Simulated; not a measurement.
**Formation energy and levels of the vacancy V_Si in SiC (F-43m)**

Wanted: the transition levels of a vacancy in SiC (F-43m), from a cell of 64 host atoms with 1 Si taken out.

Main program and level: unnamed code; place-levels on r2SCAN runs: charge-transition levels and formation energies with image-charge correction and potential alignment at the atomic sites; PAW set soft_1.

**What experiment says.**

For SiC, cubic 3C zincblende (literature value), “Insight into the structural, elastic and electronic properties of a new orthorhombic 6O-SiC polytype” (2020, pmc:7200658) quotes earlier work: band gap (indirect gap) 2.4 eV [literature value; measurement temperature and method not stated].

### Step 1. The starting structure

The cell holds 63 atoms: 31 Si and 32 C. Its edges and angles: a = 8.713 Å, b = 8.713 Å, c = 8.713 Å, α = 90.0°, β = 90.0°, γ = 90.0°. It derives from SiC (space group F-43m). Nearest the centre at fractional (0.500, 0.500, 0.500): C31 at 1.89 Å, C46 at 1.89 Å, C53 at 1.89 Å, C8 at 1.89 Å, Si27 at 3.08 Å, Si28 at 3.08 Å, Si19 at 3.08 Å, Si12 at 3.08 Å.

Coordinates:

```xyz
63
Lattice="8.7132 0.0000 0.0000 0.0000 0.0000 -8.7132 0.0000 8.7132 0.0000" Properties=species:S:1:pos:R:3 pbc="T T T"
Si    0.0000    0.0000    0.0000
Si    0.0000    2.1783   -2.1783
Si    2.1783    2.1783    0.0000
Si    2.1783    0.0000   -2.1783
C     1.0891    3.2674   -1.0891
C     1.0891    1.0891   -3.2674
C     3.2674    1.0891   -1.0891
C     3.2674    3.2674   -3.2674
Si    0.0000    4.3566    0.0000
Si    0.0000    6.5349   -2.1783
Si    2.1783    6.5349    0.0000
Si    2.1783    4.3566   -2.1783
C     1.0891    7.6240   -1.0891
C     1.0891    5.4457   -3.2674
C     3.2674    5.4457   -1.0891
C     3.2674    7.6240   -3.2674
Si    0.0000    0.0000   -4.3566
Si    0.0000    2.1783   -6.5349
Si    2.1783    2.1783   -4.3566
Si    2.1783    0.0000   -6.5349
C     1.0891    3.2674   -5.4457
C     1.0891    1.0891   -7.6240
C     3.2674    1.0891   -5.4457
C     3.2674    3.2674   -7.6240
Si    0.0000    4.3566   -4.3566
Si    0.0000    6.5349   -6.5349
Si    2.1783    6.5349   -4.3566
Si    2.1783    4.3566   -6.5349
C     1.0891    7.6240   -5.4457
C     1.0891    5.4457   -7.6240
C     3.2674    5.4457   -5.4457
C     3.2674    7.6240   -7.6240
Si    4.3566    0.0000    0.0000
Si    4.3566    2.1783   -2.1783
Si    6.5349    2.1783    0.0000
Si    6.5349    0.0000   -2.1783
C     5.4457    3.2674   -1.0891
C     5.4457    1.0891   -3.2674
C     7.6240    1.0891   -1.0891
C     7.6240    3.2674   -3.2674
Si    4.3566    4.3566    0.0000
Si    4.3566    6.5349   -2.1783
Si    6.5349    6.5349    0.0000
Si    6.5349    4.3566   -2.1783
C     5.4457    7.6240   -1.0891
C     5.4457    5.4457   -3.2674
C     7.6240    5.4457   -1.0891
C     7.6240    7.6240   -3.2674
Si    4.3566    0.0000   -4.3566
Si    4.3566    2.1783   -6.5349
Si    6.5349    2.1783   -4.3566
Si    6.5349    0.0000   -6.5349
C     5.4457    3.2674   -5.4457
C     5.4457    1.0891   -7.6240
C     7.6240    1.0891   -5.4457
C     7.6240    3.2674   -7.6240
Si    4.3566    6.5349   -6.5349
Si    6.5349    6.5349   -4.3566
Si    6.5349    4.3566   -6.5349
C     5.4457    7.6240   -5.4457
C     5.4457    5.4457   -7.6240
C     7.6240    5.4457   -5.4457
C     7.6240    7.6240   -7.6240
```

Known beforehand: the electronic dielectric constant, 7.06, and the static one, 10.43, computed on the host (DFPT, PBEsol, on the r2SCAN cell), and a cell off the functional's own equilibrium shifts the ionic part.

The cell's shortest repeat is 8.7 Å.

### Step 2. What was run first

A transition level is the Fermi level at which two charge states cost the same, so each charge needs its own total energy, at its own relaxed structure.

Random displacements of about 0.05 Å break the site symmetry at the start, so that the relaxation can reach a distorted minimum if there is one. Forces are taken at one point at (¼, ¼, ¼). The cell holds 2 electrons more than the neutral one, with a uniform background that keeps it neutral on the whole.

The sampling was tested on the host first: at the k-points planned (1x1x1 shifted 0.25 0.25 0.25) its energy lies 0.000 eV an atom from the dense-mesh value, under the bound of 0.02 eV set for this test; that bounds the host's error, not the defect's.

One state's input; the others differ in charge, spin, start and seed, and in occupations where the table says so.

Input file qm2.relax/input.yaml:

```yaml
crystal:
  lattice:
    - [4.35659249, 0.0, 0.0]
    - [0.0, 0.0, -4.35659249]
    - [0.0, 4.35659249, 0.0]
  atoms:
    - { symbol: Si, position: [0.0, 0.0, 0.0] }
    - { symbol: Si, position: [0.0, 0.5, 0.5] }
    - { symbol: Si, position: [0.5, 0.0, 0.5] }
    - { symbol: Si, position: [0.5, 0.5, 0.0] }
    - { symbol: C, position: [0.25, 0.25, 0.75] }
    - { symbol: C, position: [0.25, 0.75, 0.25] }
    - { symbol: C, position: [0.75, 0.25, 0.25] }
    - { symbol: C, position: [0.75, 0.75, 0.75] }
  supercell: [2, 2, 2]
  defects: [{ vacancy: 56 }]
total_charge: -2
basis:
  ecutwfc: 500
  xc_grid: 2
hamiltonian:
  xc: r2scan
  pseudopotentials: { kind: paw, paw: { folder: soft_1 } }
kpoints:
  mp_grid: { grid: [1, 1, 1], shift: [0.25, 0.25, 0.25] }
scf:
  occupations: { method: fixed }
  max_iter: 100
output:
  forces: true
  charged_corrections: { epsilon: 7.06, static_epsilon: 10.43 }
relax:
  f_tol: 0.02
  max_steps: 80
  random_displacement: { amplitude: 0.05, seed: 4993 }
checkpoint:
  write: "../qm2.relax.run"
  compress: false
  write_wavefunctions: true
  write_every: 100000
```

Launch:

```
dft run input.yaml --threads 8 --pin off --max-ram 15073MiB --backend cpu --events-out ev --progress --plain --runs-dir out
```

Defect states can disperse in a cell of this size, so the energy is taken again at a 2×2×2 shifted mesh, on the relaxed structure.

The run of this state that the levels use, under r2SCAN:

Input file qm2.point/input.yaml:

```yaml
crystal:
  checkpoint: "../qm2.relax.run"
  host: checkpoint
total_charge: -2
basis:
  ecutwfc: 500
  xc_grid: 2
hamiltonian:
  xc: r2scan
  pseudopotentials: { kind: paw, paw: { folder: soft_1 } }
kpoints:
  mp_grid: { grid: [2, 2, 2], shift: [0.5, 0.5, 0.5] }
scf:
  occupations: { method: fermi_dirac, width: 0.01 }
  max_iter: 100
output:
  forces: true
  eigenvalues: true
  charged_corrections:
    epsilon: 7.06
    static_epsilon: 10.43
    defect_position: [0.5, 0.5, 0.5]
  eigenstates: { localisation: true }
  populations: true
  band_densities: [{ bands: [v1, v1] }, { bands: [c1, c1] }]
  write_density: true
  write_potential: true
  volumetric_format: npy
  elf: true
checkpoint:
  read: "../qm2.relax.run"
  write: "../qm2.point.run"
  compress: false
  write_wavefunctions: false
  write_every: 100000
```

Relaxations under r2SCAN at one point at (¼, ¼, ¼); times on 8 threads of Arm Neoverse N1, shared host:

| charge | moment (μB) | occupations | outcome | steps | largest displacement against the far atoms (Å) | time |
| --- | --- | --- | --- | --- | --- | --- |
| −2 | 0 | fixed | converged | 8 | 0.18 | 4.2 min |
| −1 | 1 | fixed | converged | 12 | 0.22 | 4.8 min |
| 0 | 0 | fixed | converged | 6 | 0.22 | 94 s |
| +1 | 1 | fixed | converged | 6 | 0.23 | 2.9 min |
| +2 | 0 | fixed | converged | 6 | 0.31 | 69 s |
| −1 | 3 | fixed | converged | 5 | 0.19 | 1.8 min |
| +1 | 3 | fixed | converged | 11 | 0.21 | 3.5 min |
| −2 | 2 | fixed | converged | 7 | 0.16 | 2.3 min |
| 0 | 2 | fixed | converged | 7 | 0.21 | 2.2 min |
| +2 | 2 | fixed | converged | 8 | 0.23 | 2.7 min |

Single points under r2SCAN at a 2×2×2 shifted mesh; times on 8 threads of Arm Neoverse N1, shared host:

| charge | moment (μB) | occupations | outcome | time |
| --- | --- | --- | --- | --- |
| −2 | 0 | fermi-dirac | converged | 71 s |
| −1 | 1 | fermi-dirac | converged | 2.2 min |
| 0 | 0 | fermi-dirac | converged | 54 s |
| +1 | 1 | fermi-dirac | converged | 2.7 min |
| +2 | 0 | fermi-dirac | converged | 56 s |
| −1 | 3 | fermi-dirac | converged | 2 min |
| +1 | 3 | fermi-dirac | converged | 2.1 min |
| −2 | 2 | fermi-dirac | converged | 67 s |
| 0 | 2 | fermi-dirac | converged | 88 s |
| +2 | 2 | fermi-dirac | converged | 2.2 min |

Distances (Å) from the ideal centre to the nearest atoms after relaxation with r2SCAN:

| charge | moment (μB) | 1. | 2. | 3. | 4. | 5. | 6. |
| --- | --- | --- | --- | --- | --- | --- | --- |
| −2 | 0 | C 2.02 | C 2.05 | C 2.05 | C 2.07 | Si 3.03 | Si 3.04 |
| −2 | 2 | C 2.02 | C 2.05 | C 2.05 | C 2.05 | Si 3.03 | Si 3.03 |
| −1 | 1 | C 2.02 | C 2.03 | C 2.06 | C 2.10 | Si 3.05 | Si 3.06 |
| −1 | 3 | C 2.04 | C 2.04 | C 2.04 | C 2.07 | Si 3.06 | Si 3.06 |
| 0 | 0 | C 2.03 | C 2.05 | C 2.10 | C 2.10 | Si 3.05 | Si 3.06 |
| 0 | 2 | C 2.07 | C 2.08 | C 2.08 | C 2.10 | Si 3.07 | Si 3.07 |
| +1 | 1 | C 2.07 | C 2.09 | C 2.12 | C 2.12 | Si 3.08 | Si 3.08 |
| +1 | 3 | C 2.07 | C 2.08 | C 2.09 | C 2.10 | Si 3.08 | Si 3.08 |
| +2 | 0 | C 2.10 | C 2.10 | C 2.10 | C 2.19 | Si 3.09 | Si 3.09 |
| +2 | 2 | C 2.07 | C 2.09 | C 2.12 | C 2.12 | Si 3.08 | Si 3.08 |

[end of part 1 of 2]

[Logs are printed without paths, hosts, clocks, repeated set-up lines and the standing remarks that a program may print on its own settings, such as how far it seeks lower states.]

[Hosts, paths, dates, database ids (printed as entryN), source tags and the programs' standing remarks are cut or masked in the printed files.]

[Where a table of states has a column of steps, it counts the stored structures, which are thinned; the runs took as many ionic steps or more.]

[A defect's name tells the site on which it was built; relaxed atoms can leave that site.]

[For some hosts the program warned that the k-mesh of the response run may be too coarse for force constants and the static dielectric constant; such warnings are not shown here.]
